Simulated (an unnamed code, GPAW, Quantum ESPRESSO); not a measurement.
# Angle-resolved view of monolayer PbSe, part 5 of 7

How far below the vacuum do the levels of monolayer PbSe lie, and where along the normal do they sit?

From the literature, measured:
- Band energy, valence band maximum against Fermi level: -0.65 eV (STS; MBE-grown quasi-freestanding monolayer on Cu(111); 300 K; band edge relative to Fermi level, set by Cu(111) substrate alignment; room-temperature STS with 40-50 mV modulation). “Nanopore-patterned CuSe drives the realization of PbSe-CuSe lateral heterostructure”, 2023, arxiv:2308.12791.

unnamed code, Quantum ESPRESSO 7.5 and GPAW 26.7.0; DFT, PBEsol, plane-wave PAW, default files, scalar-relativistic (the session's first sound run).

So far, gap on the k-mesh (eV): step 3 (relaxation, PBEsol) 1.62; step 4 (bands by layer, PBEsol) 1.62; step 5 (with spin–orbit coupling, PBEsol spin-orbit) 1.32; step 6 (the same cell in Quantum ESPRESSO) 1.62.

### 8. Projected DOS and spectra

Level of this step: DFT, PBEsol, plane waves, ultrasoft GBRV pseudopotentials, scalar-relativistic (Quantum ESPRESSO).

projwfc.x splits the states by atom and shell, which the spectra need, since each shell has its own cross section.

The input, projwfc.in:

```
&projwfc
  prefix = 'pes'
  outdir = './tmp'
  filpdos = 'pes'
  ngauss = 0
  degauss = 0.00882
  DeltaE = 0.05
  Emin = -29.32
  Emax = 12.68
/
```

Launch:

```console
$ OMP_NUM_THREADS=1 mpirun -n 4 projwfc.x -in projwfc.in > projwfc.out
```

The program printed:

```text
[banner, memory and clock lines left out]
Program PROJWFC v.7.5 starts

          URL

     ./tmp/pes.save/

     IMPORTANT: XC functional enforced from input :
     Exchange-correlation= PBESOL
                           (   1   4  10   8   0   0   0)
     Any further DFT definition will be discarded
     Please, verify this is what you really want

     Check: negative core charge=   -0.000005

     negative rho (up, down):  3.518E-02 0.000E+00

     Gaussian broadening (read from input): ngauss,degauss=   0    0.008820

     Calling projwave ....
     one sub-group per band group will be used

     linear algebra parallelized on   4 procs

  Problem Sizes
  natomwfc =           26
  nx       =           13
  nbnd     =           28
  nkstot   =           20
  npwx     =         2409
  nkb      =           72

     Atomic states used for projection
     (read from pseudopotential files):

     state #   1: atom   1 (Se ), wfc  1 (l=0 m= 1)
     state #   2: atom   1 (Se ), wfc  2 (l=1 m= 1)
     state #   3: atom   1 (Se ), wfc  2 (l=1 m= 2)
     state #   4: atom   1 (Se ), wfc  2 (l=1 m= 3)
     state #   5: atom   2 (Pb ), wfc  1 (l=2 m= 1)
     state #   6: atom   2 (Pb ), wfc  1 (l=2 m= 2)
     state #   7: atom   2 (Pb ), wfc  1 (l=2 m= 3)
     state #   8: atom   2 (Pb ), wfc  1 (l=2 m= 4)
     state #   9: atom   2 (Pb ), wfc  1 (l=2 m= 5)
     state #  10: atom   2 (Pb ), wfc  2 (l=0 m= 1)
     state #  11: atom   2 (Pb ), wfc  3 (l=1 m= 1)
     state #  12: atom   2 (Pb ), wfc  3 (l=1 m= 2)
     state #  13: atom   2 (Pb ), wfc  3 (l=1 m= 3)
     state #  14: atom   3 (Pb ), wfc  1 (l=2 m= 1)
     state #  15: atom   3 (Pb ), wfc  1 (l=2 m= 2)
     state #  16: atom   3 (Pb ), wfc  1 (l=2 m= 3)
     state #  17: atom   3 (Pb ), wfc  1 (l=2 m= 4)
     state #  18: atom   3 (Pb ), wfc  1 (l=2 m= 5)
     state #  19: atom   3 (Pb ), wfc  2 (l=0 m= 1)
     state #  20: atom   3 (Pb ), wfc  3 (l=1 m= 1)
     state #  21: atom   3 (Pb ), wfc  3 (l=1 m= 2)
     state #  22: atom   3 (Pb ), wfc  3 (l=1 m= 3)
     state #  23: atom   4 (Se ), wfc  1 (l=0 m= 1)
     state #  24: atom   4 (Se ), wfc  2 (l=1 m= 1)
     state #  25: atom   4 (Se ), wfc  2 (l=1 m= 2)
     state #  26: atom   4 (Se ), wfc  2 (l=1 m= 3)

 k =   0.0000000000  0.0000000000  0.0000000000
==== e(   1) =   -16.76565 eV ====
     psi = 0.481*[#   5]+0.481*[#  14]+0.017*[#   1]+0.017*[#  23]+0.001*[#   2]
          +0.001*[#  24]
    |psi|^2 = 1.000
==== e(   2) =   -16.62718 eV ====
     psi = 0.498*[#   5]+0.498*[#  14]+0.001*[#   2]+0.001*[#  24]
    |psi|^2 = 1.000
==== e(   3) =   -16.62368 eV ====
     psi = 0.500*[#   8]+0.500*[#  17]
    |psi|^2 = 1.000
==== e(   4) =   -16.60702 eV ====
     psi = 0.254*[#   6]+0.254*[#  15]+0.246*[#   7]+0.246*[#  16]
    |psi|^2 = 1.000
==== e(   5) =   -16.60698 eV ====
     psi = 0.254*[#   7]+0.254*[#  16]+0.246*[#   6]+0.246*[#  15]
    |psi|^2 = 1.000
==== e(   6) =   -16.60357 eV ====
     psi = 0.500*[#   8]+0.500*[#  17]
    |psi|^2 = 1.000
==== e(   7) =   -16.60228 eV ====
     psi = 0.500*[#   9]+0.500*[#  18]
    |psi|^2 = 1.000
==== e(   8) =   -16.57959 eV ====
     psi = 0.500*[#   9]+0.500*[#  18]
    |psi|^2 = 1.000
==== e(   9) =   -16.56430 eV ====
     psi = 0.252*[#   6]+0.252*[#  15]+0.248*[#   7]+0.248*[#  16]
    |psi|^2 = 1.000
==== e(  10) =   -16.56418 eV ====
     psi = 0.252*[#   7]+0.252*[#  16]+0.248*[#   6]+0.248*[#  15]
    |psi|^2 = 1.000
==== e(  11) =   -13.46907 eV ====
     psi = 0.343*[#   1]+0.343*[#  23]+0.129*[#  10]+0.129*[#  19]+0.024*[#  11]
          +0.024*[#  20]+0.004*[#   2]+0.004*[#  24]
    |psi|^2 = 1.000
==== e(  12) =   -12.19586 eV ====
     psi = 0.411*[#   1]+0.411*[#  23]+0.039*[#  10]+0.039*[#  19]+0.031*[#  11]
          +0.031*[#  20]+0.017*[#   5]+0.017*[#  14]+0.002*[#   2]+0.002*[#  24]

    |psi|^2 = 0.999
==== e(  13) =    -7.41739 eV ====
     psi = 0.416*[#  10]+0.416*[#  19]+0.046*[#   1]+0.046*[#  23]+0.035*[#   2]
          +0.035*[#  24]+0.001*[#  11]+0.001*[#  20]
    |psi|^2 = 0.998
==== e(  14) =    -6.41923 eV ====
     psi = 0.309*[#  10]+0.309*[#  19]+0.144*[#   1]+0.144*[#  23]+0.042*[#   2]
          +0.042*[#  24]+0.004*[#  11]+0.004*[#  20]
    |psi|^2 = 1.000
==== e(  15) =    -3.56763 eV ====
     psi = 0.239*[#   2]+0.239*[#  24]+0.193*[#  11]+0.193*[#  20]+0.061*[#  10]
          +0.061*[#  19]
    |psi|^2 = 0.989
==== e(  16) =    -2.97066 eV ====
     psi = 0.174*[#   4]+0.174*[#  26]+0.174*[#   3]+0.174*[#  25]+0.075*[#  13]
          +0.075*[#  22]+0.075*[#  12]+0.075*[#  21]
    |psi|^2 = 0.996
[...]
psi = 0.175*[#   3]+0.175*[#  25]+0.174*[#   4]+0.174*[#  26]+0.075*[#  12]
          +0.075*[#  21]+0.075*[#  13]+0.075*[#  22]
[...]
psi = 0.205*[#   4]+0.205*[#  26]+0.204*[#   3]+0.204*[#  25]+0.045*[#  13]
          +0.045*[#  22]+0.045*[#  12]+0.045*[#  21]
[...]
psi = 0.205*[#   3]+0.205*[#  25]+0.204*[#   4]+0.204*[#  26]+0.045*[#  12]
          +0.045*[#  21]+0.044*[#  13]+0.044*[#  22]
[...]
psi = 0.458*[#   2]+0.458*[#  24]+0.034*[#  10]+0.034*[#  19]+0.001*[#   5]
          +0.001*[#  14]+0.001*[#   1]+0.001*[#  23]
[...]
psi = 0.449*[#  11]+0.449*[#  20]+0.024*[#   1]+0.024*[#  23]+0.008*[#  10]
          +0.008*[#  19]
[...]
psi = 0.031*[#  11]+0.031*[#  20]+0.013*[#   2]+0.013*[#  24]+0.001*[#   1]
          +0.001*[#  23]
[...]
psi = 0.009*[#  11]+0.009*[#  20]
[...]
psi = 0.158*[#  11]+0.158*[#  20]+0.108*[#   2]+0.108*[#  24]+0.006*[#   1]
          +0.006*[#  23]
[...]
psi = 0.202*[#  12]+0.202*[#  21]+0.201*[#  13]+0.201*[#  22]+0.043*[#   3]
          +0.043*[#  25]+0.043*[#   4]+0.043*[#  26]
[...]
psi = 0.202*[#  13]+0.202*[#  22]+0.201*[#  12]+0.201*[#  21]+0.043*[#   4]
          +0.043*[#  26]+0.043*[#   3]+0.043*[#  25]
[...]
+0.004*[#  23]
[...]
k =   0.0001776854  0.1666665754  0.0000000000
[...]
+0.001*[#  24]
[...]
+0.002*[#  16]+0.001*[#   2]+0.001*[#  24]
[...]
psi = 0.399*[#   8]+0.399*[#  17]+0.100*[#   7]+0.100*[#  16]
[...]
+0.001*[#  25]
[...]
psi = 0.387*[#   6]+0.387*[#  15]+0.112*[#   9]+0.112*[#  18]
[...]
psi = 0.399*[#   7]+0.399*[#  16]+0.100*[#   8]+0.100*[#  17]
[...]
+0.010*[#  14]
[...]
+0.001*[#   2]+0.001*[#  24]
[...]
+0.009*[#   2]+0.009*[#  24]
[...]
+0.016*[#  13]+0.016*[#  22]
[...]
+0.003*[#   2]+0.003*[#  24]
[...]
+0.002*[#   1]+0.002*[#  23]
[...]
k =  -0.0005330563 -0.4999997262  0.0000000000
[...]
+0.001*[#   4]+0.001*[#  26]
[...]
+0.001*[#   4]+0.001*[#  26]
[...]
+0.003*[#   4]+0.003*[#  26]+0.001*[#   2]+0.001*[#  24]
[...]
+0.003*[#   4]+0.003*[#  26]+0.001*[#   2]+0.001*[#  24]
[...]
+0.024*[#  23]+0.024*[#   2]+0.024*[#  24]
[...]
+0.024*[#  23]+0.024*[#   2]+0.024*[#  24]
[...]
+0.002*[#   1]+0.002*[#  23]+0.002*[#   5]+0.002*[#  14]
[...]
+0.002*[#   1]+0.002*[#  23]+0.002*[#   5]+0.002*[#  14]
[...]
k =   0.1666665358 -0.0002115667  0.0000000000
[...]
+0.002*[#  15]+0.001*[#   2]+0.001*[#  24]
[...]
+0.004*[#   1]+0.004*[#  23]+0.001*[#   5]+0.001*[#  14]
[...]
k =   0.1668442213  0.1664550087  0.0000000000
[...]
+0.014*[#   1]+0.014*[#  23]+0.006*[#  10]+0.006*[#  19]
[...]
k =   0.1670219067  0.3331215841  0.0000000000
[...]
+0.005*[#   1]+0.005*[#  23]+0.004*[#   2]+0.004*[#  24]
[...]
+0.003*[#   1]+0.003*[#  23]+0.001*[#   5]+0.001*[#  14]
[...]
+0.002*[#  10]+0.002*[#  19]+0.002*[#   5]+0.002*[#  14]
[...]
+0.004*[#  12]+0.004*[#  21]+0.001*[#   9]+0.001*[#  18]
[...]
+0.006*[#   2]+0.006*[#  24]+0.006*[#  11]+0.006*[#  20]
[...]
+0.002*[#   3]+0.002*[#  25]+0.002*[#  10]+0.002*[#  19]
[...]
+0.026*[#   2]+0.026*[#  24]+0.011*[#  10]+0.011*[#  19]
[...]
k =   0.1661334795 -0.5002112928  0.0000000000
[...]
psi = 0.003*[#  13]+0.003*[#  22]
[...]
psi = 0.003*[#  13]+0.003*[#  22]
[...]
k =   0.1663111649 -0.3335447175  0.0000000000
[...]
k =   0.1664888504 -0.1668781421  0.0000000000
[...]
k =   0.3333330717 -0.0004231334  0.0000000000
[...]
k =   0.3335107571  0.1662434420  0.0000000000
[...]
k =   0.3336884425  0.3329100174  0.0000000000
[...]
k =   0.3328000153 -0.5004228595  0.0000000000
[...]
k =   0.3329777008 -0.3337562841  0.0000000000
[...]
k =   0.3331553862 -0.1670897088  0.0000000000
[...]
k =  -0.4999996075  0.0006347001  0.0000000000
[...]
psi = 0.404*[#   6]+0.404*[#  15]+0.094*[#   8]+0.094*[#  17]
[...]
psi = 0.404*[#   6]+0.404*[#  15]+0.094*[#   8]+0.094*[#  17]
[...]
+0.029*[#  14]
[...]
+0.029*[#  14]
[...]
psi = 0.397*[#   7]+0.397*[#  16]+0.102*[#   9]+0.102*[#  18]
[...]
psi = 0.397*[#   7]+0.397*[#  16]+0.102*[#   9]+0.102*[#  18]
[...]
+0.002*[#   1]+0.002*[#  23]+0.002*[#   5]+0.002*[#  14]
[...]
+0.002*[#   1]+0.002*[#  23]+0.002*[#   5]+0.002*[#  14]
[...]
+0.004*[#  18]
[...]
+0.004*[#  18]
[...]
+0.006*[#  11]+0.006*[#  20]
[...]
+0.006*[#  11]+0.006*[#  20]
[...]
psi = 0.466*[#  13]+0.466*[#  22]+0.021*[#   4]+0.021*[#  26]
[...]
psi = 0.466*[#  13]+0.466*[#  22]+0.021*[#   4]+0.021*[#  26]
[...]
psi = 0.002*[#  12]+0.002*[#  21]+0.001*[#  11]+0.001*[#  20]
[...]
psi = 0.002*[#  12]+0.002*[#  21]+0.001*[#  11]+0.001*[#  20]
[...]
k =  -0.4998219220  0.1673012754  0.0000000000
[...]
+0.002*[#   4]+0.002*[#  26]
[...]
+0.002*[#   4]+0.002*[#  26]
[...]
+0.001*[#  24]
[...]
+0.001*[#  24]
[...]
+0.006*[#  20]+0.002*[#   9]+0.002*[#  18]
[...]
+0.006*[#  20]+0.002*[#   9]+0.002*[#  18]
[...]
+0.001*[#  14]
[...]
+0.001*[#  14]
[...]
+0.025*[#  11]+0.025*[#  20]+0.011*[#  12]+0.011*[#  21]
[...]
+0.025*[#  11]+0.025*[#  20]+0.011*[#  12]+0.011*[#  21]
[...]
+0.033*[#   2]+0.033*[#  24]+0.002*[#   3]+0.002*[#  25]
[...]
+0.033*[#   2]+0.033*[#  24]+0.001*[#   3]+0.001*[#  25]
[...]
+0.010*[#  10]+0.010*[#  19]+0.002*[#   3]+0.002*[#  25]
[...]
+0.010*[#  10]+0.010*[#  19]+0.002*[#   3]+0.002*[#  25]
[...]
+0.028*[#  26]+0.026*[#  12]+0.026*[#  21]+0.009*[#  10]+0.009*[#  19]
          +0.004*[#   1]+0.004*[#  23]
[...]
+0.028*[#  26]+0.026*[#  12]+0.026*[#  21]+0.009*[#  10]+0.009*[#  19]
          +0.004*[#   1]+0.004*[#  23]
[...]
psi = 0.003*[#  12]+0.003*[#  21]
[...]
psi = 0.003*[#  12]+0.003*[#  21]
[...]
k =  -0.4996442366  0.3339678508  0.0000000000
[...]
+0.014*[#  23]+0.002*[#   7]+0.002*[#  16]
[...]
+0.014*[#  23]+0.002*[#   7]+0.002*[#  16]
[...]
+0.053*[#  14]+0.019*[#   9]+0.019*[#  18]
[...]
+0.054*[#  14]+0.019*[#   9]+0.019*[#  18]
[...]
+0.056*[#  15]+0.018*[#   7]+0.018*[#  16]+0.007*[#   8]+0.007*[#  17]

    |psi|^2 = 1.000
==== e(   6) =   -16.60493 eV ====
     psi = 0.275*[#   5]+0.275*[#  14]+0.143*[#   9]+0.143*[#  18]+0.055*[#   6]
          +0.055*[#  15]+0.018*[#   7]+0.018*[#  16]+0.007*[#   8]+0.007*[#  17]

    |psi|^2 = 1.000
==== e(   7) =   -16.56960 eV ====
     psi = 0.264*[#   7]+0.264*[#  16]+0.197*[#   6]+0.197*[#  15]+0.031*[#   8]
          +0.031*[#  17]+0.005*[#   9]+0.005*[#  18]+0.002*[#   5]+0.002*[#  14]

    |psi|^2 = 1.000
==== e(   8) =   -16.56950 eV ====
     psi = 0.265*[#   7]+0.265*[#  16]+0.196*[#   6]+0.196*[#  15]+0.032*[#   8]
          +0.032*[#  17]+0.005*[#   9]+0.005*[#  18]+0.002*[#   5]+0.002*[#  14]

    |psi|^2 = 1.000
==== e(   9) =   -16.55862 eV ====
     psi = 0.461*[#   8]+0.461*[#  17]+0.025*[#   6]+0.025*[#  15]+0.011*[#   7]
          +0.011*[#  16]+0.003*[#   5]+0.003*[#  14]
    |psi|^2 = 1.000
==== e(  10) =   -16.55861 eV ====
     psi = 0.460*[#   8]+0.460*[#  17]+0.025*[#   6]+0.025*[#  15]+0.011*[#   7]
          +0.011*[#  16]+0.003*[#   5]+0.003*[#  14]
    |psi|^2 = 1.000
==== e(  11) =   -12.10590 eV ====
     psi = 0.421*[#   1]+0.421*[#  23]+0.025*[#  12]+0.025*[#  21]+0.019*[#  10]
          +0.019*[#  19]+0.017*[#  11]+0.017*[#  20]+0.012*[#   9]+0.012*[#  18]
          +0.004*[#   5]+0.004*[#  14]
    |psi|^2 = 0.999
==== e(  12) =   -12.10514 eV ====
     psi = 0.421*[#   1]+0.421*[#  23]+0.025*[#  12]+0.025*[#  21]+0.019*[#  10]
          +0.019*[#  19]+0.017*[#  11]+0.017*[#  20]+0.012*[#   9]+0.012*[#  18]
          +0.004*[#   5]+0.004*[#  14]
    |psi|^2 = 0.999
==== e(  13) =    -7.83079 eV ====
     psi = 0.399*[#  10]+0.399*[#  19]+0.040*[#   3]+0.040*[#  25]+0.029*[#   2]
          +0.029*[#  24]+0.023*[#   1]+0.023*
```

Numbers from this step:

| Item | Value |
| --- | --- |
| gap from the DOS mesh | 1.621 eV |
| share of occupied states in no projected shell | 0.0026 of the occupied states in the window |

The DOS has structure finer than the step of the table below, so its rows give means over 1 eV, whole bins alone (the curve runs from -16.7 to 4.77 eV). Peaks (eV: height): total -16.2: 80; Se 4p -2.4: 3.81, -1.9: 4.04, -1.5: 3.63, -0.9: 3.66; Pb 6s -7.9: 3.52, -7.4: 4.17, -0.8: 0.732; Se 4s -12.4: 1.62, -11.7: 6.27; Pb 6p 2.0: 3.45, 2.5: 4.07, 3.4: 3.47, 3.8: 3.45.

Table of DOS by E, zero at the valence-band maximum; means over each step; values in states/eV/cell:

| E (eV) | total | Se 4p | Pb 6s | Se 4s | Pb 6p | Pb 5d |
| --- | --- | --- | --- | --- | --- | --- |
| -16 | 19.7 | 0.0407 | 0.00141 | 0.0618 | 0.0108 | 19.6 |
| -15 | 0 | 0 | 0 | 0 | 0 | 0 |
| -14 | 0 | 0 | 0 | 0 | 0 | 0 |
| -13 | 0.750 | 0.0125 | 0.130 | 0.508 | 0.0977 | 0.00176 |
| -12 | 3.19 | 0.0178 | 0.131 | 2.55 | 0.417 | 0.0716 |
| -11 | 0.0565 | 7.0e-5 | 0.00113 | 0.0487 | 0.00465 | 0.00185 |
| -10 | 0 | 0 | 0 | 0 | 0 | 0 |
| -9 | 0 | 0 | 0 | 0 | 0 | 0 |
| -8 | 2.00 | 0.393 | 1.52 | 0.0586 | 0.0171 | 0.00253 |
| -7 | 1.83 | 0.284 | 1.30 | 0.226 | 0.0132 | 0.00215 |
| -6 | 0.174 | 0.0211 | 0.106 | 0.0446 | 0.00115 | 0 |
| -5 | 0.0183 | 0.00968 | 0 | 0 | 0.00851 | 0 |
| -4 | 0.759 | 0.407 | 0.0191 | 0.00420 | 0.322 | 0.00149 |
| -3 | 2.48 | 1.52 | 0.0718 | 0.0151 | 0.850 | 0.00628 |
| -2 | 3.83 | 2.68 | 0.0966 | 0.0450 | 0.970 | 0.0123 |
| -1 | 3.53 | 2.63 | 0.266 | 0.0291 | 0.565 | 0.0120 |
| 0 | 1.38 | 1.03 | 0.197 | 0.0194 | 0.114 | 0.00421 |
| 1 | 0.0295 | 0.00607 | 9.2e-4 | 0.00406 | 0.0177 | 0 |
| 2 | 2.27 | 0.219 | 0.0465 | 0.195 | 1.73 | 8.4e-4 |
| 3 | 3.00 | 0.509 | 0.0289 | 0.0949 | 2.22 | 0.00195 |
| 4 | 3.47 | 0.799 | 0.0388 | 0.0451 | 1.98 | 0.00200 |

Simulated valence spectra by photon energy, shown to 13 eV, since a deeper line would dwarf them at some energies; the 100 % can be that line's tail at the edge; this run's widths, added to any smearing of the DOS itself: Gaussian 0.2 eV, Lorentzian 0.05 eV. Intensity against binding energy, zero at the valence-band maximum; values in % of the maximum within 13 eV:

| binding energy (eV) | 21.2 eV | 60 eV | 1486.7 eV | 8047.8 eV | 9251.7 eV |
| --- | --- | --- | --- | --- | --- |
| -1.0 | 0.432 | 0.219 | 0.245 | 0.138 | 0.133 |
| -0.5 | 1.12 | 0.366 | 0.597 | 0.341 | 0.331 |
| 0.0 | 45.1 | 9.17 | 23.5 | 13.8 | 13.5 |
| 0.5 | 40.9 | 7.56 | 20.2 | 10.1 | 9.74 |
| 1.0 | 83.6 | 17.1 | 39.7 | 19.4 | 18.5 |
| 1.5 | 80.3 | 16.6 | 36.9 | 17.6 | 16.7 |
| 2.0 | 74.5 | 16.3 | 34.0 | 17.2 | 16.3 |
| 2.5 | 97.0 | 22.9 | 43.9 | 23.9 | 22.9 |
| 3.0 | 51.2 | 12.5 | 22.9 | 13.7 | 13.3 |
| 3.5 | 7.22 | 2.04 | 3.31 | 2.08 | 2.02 |
| 4.0 | 18.8 | 5.02 | 8.24 | 5.22 | 5.07 |
| 4.5 | 4.83 | 1.47 | 2.14 | 1.37 | 1.33 |
| 5.0 | 0.380 | 0.408 | 0.291 | 0.221 | 0.217 |
| 5.5 | 0.265 | 0.424 | 0.294 | 0.266 | 0.267 |
| 6.0 | 0.835 | 1.16 | 2.05 | 2.58 | 2.67 |
| 6.5 | 4.22 | 3.75 | 8.81 | 11.2 | 11.6 |
| 7.0 | 3.49 | 2.45 | 6.59 | 9.27 | 9.71 |
| 7.5 | 23.8 | 10.6 | 36.6 | 51.5 | 54.0 |
| 8.0 | 22.4 | 7.13 | 27.1 | 37.1 | 38.9 |
| 8.5 | 0.508 | 0.833 | 0.795 | 0.948 | 0.980 |
| 9.0 | 0.163 | 0.830 | 0.405 | 0.395 | 0.397 |
| 9.5 | 0.0953 | 0.946 | 0.374 | 0.324 | 0.319 |
| 10.0 | 0.0669 | 1.13 | 0.426 | 0.352 | 0.343 |
| 10.5 | 0.0513 | 1.43 | 0.580 | 0.485 | 0.473 |
| 11.0 | - | 2.15 | 1.13 | 1.01 | 0.996 |
| 11.5 | - | 32.0 | 30.6 | 30.3 | 30.3 |
| 12.0 | - | 53.6 | 56.7 | 57.7 | 57.8 |
| 12.5 | - | 22.3 | 26.7 | 28.3 | 28.5 |

Maxima picked by a test of local sharpness, so broad peaks and shoulders can be missing; peaks within 0.45 eV of a curve's cut are left out. Valence peaks, by row, the first 40 of 65 rows:

| photon energy (eV) | binding energy (eV) | height (% of the maximum within 13 eV) | main shell | its share (%) |
| --- | --- | --- | --- | --- |
| 21.2 | 7.902 | 26.49 | Se 4p | 70.12 |
| 21.2 | 7.402 | 27.88 | Se 4p | 65.12 |
| 21.2 | 6.652 | 4.858 | Se 4p | 67.16 |
| 21.2 | 3.802 | 26.54 | Se 4p | 72.15 |
| 21.2 | 3.102 | 60.9 | Se 4p | 76.23 |
| 21.2 | 2.502 | 100 | Se 4p | 80.81 |
| 21.2 | 1.902 | 92.66 | Se 4p | 85.28 |
| 21.2 | 1.552 | 84.02 | Se 4p | 87.43 |
| 21.2 | 0.9017 | 90.45 | Se 4p | 88.25 |
| 21.2 | 0.1017 | 54.02 | Se 4p | 92.28 |
| 60 | 16.25 | 12518 | Pb 5d | 99.98 |
| 60 | 12.85 | 15.5 | Se 4s | 66.91 |
| 60 | 12.45 | 24.11 | Se 4s | 66.66 |
| 60 | 11.75 | 100 | Se 4s | 58.18 |
| 60 | 7.902 | 8.39 | Pb 6s | 38.17 |
| 60 | 7.402 | 13.52 | Se 4s | 40.09 |
| 60 | 6.602 | 4.159 | Se 4s | 61.21 |
| 60 | 3.802 | 7.138 | Pb 6p | 51.17 |
| 60 | 3.102 | 14.93 | Pb 6p | 48.02 |
| 60 | 2.502 | 23.61 | Pb 6p | 40.34 |
| 60 | 1.902 | 20.37 | Se 4p | 45.37 |
| 60 | 0.8517 | 19.25 | Se 4p | 47.21 |
| 60 | 0.05174 | 10.62 | Se 4p | 53.57 |
| 1487 | 16.25 | 2753 | Pb 5d | 99.85 |
| 1487 | 12.85 | 19.21 | Se 4s | 81.39 |
| 1487 | 12.45 | 28.83 | Se 4s | 84.03 |
| 1487 | 11.75 | 100 | Se 4s | 87.71 |
| 1487 | 7.902 | 32.46 | Pb 6s | 67.95 |
| 1487 | 7.402 | 43.75 | Pb 6s | 61.65 |
| 1487 | 6.652 | 9.891 | Pb 6s | 45.69 |
| 1487 | 3.802 | 11.97 | Se 4p | 70.69 |
| 1487 | 3.102 | 27.16 | Se 4p | 75.57 |
| 1487 | 2.502 | 45.23 | Se 4p | 78.99 |
| 1487 | 1.902 | 42.44 | Se 4p | 82.34 |
| 1487 | 1.552 | 38.7 | Se 4p | 83.94 |
| 1487 | 0.9017 | 43.87 | Se 4p | 80.46 |
| 1487 | 0.1017 | 27.81 | Se 4p | 79.26 |
| 8048 | 16.25 | 1586 | Pb 5d | 99.78 |
| 8048 | 12.85 | 20.79 | Se 4s | 76.08 |
| 8048 | 12.45 | 30.49 | Se 4s | 80.37 |

Spectra as before, but with a recipe of its own (widths, and in some runs the light), which changes peak heights and what is resolved: Gaussian 0.2 eV, Lorentzian 0.05 eV plus 0 times the binding energy, linear light, analyser at 30°, emission 0° from the normal, Fermi edge at 300 K; some photon energies differ too.

[end of part 5 of 7]

[Logs are printed without paths, hosts, clocks, repeated set-up lines and the standing remarks that a program may print on its own settings, such as how far it seeks lower states.]

[Hosts, paths, dates, database ids (printed as entryN), source tags and the programs' standing remarks are cut or masked in the printed files.]

[Maps of the electrostatic potential energy from the unnamed code leave out the sawtooth potential of an applied field or a dipole correction, so their vacuum need not be flat; work functions include it.]
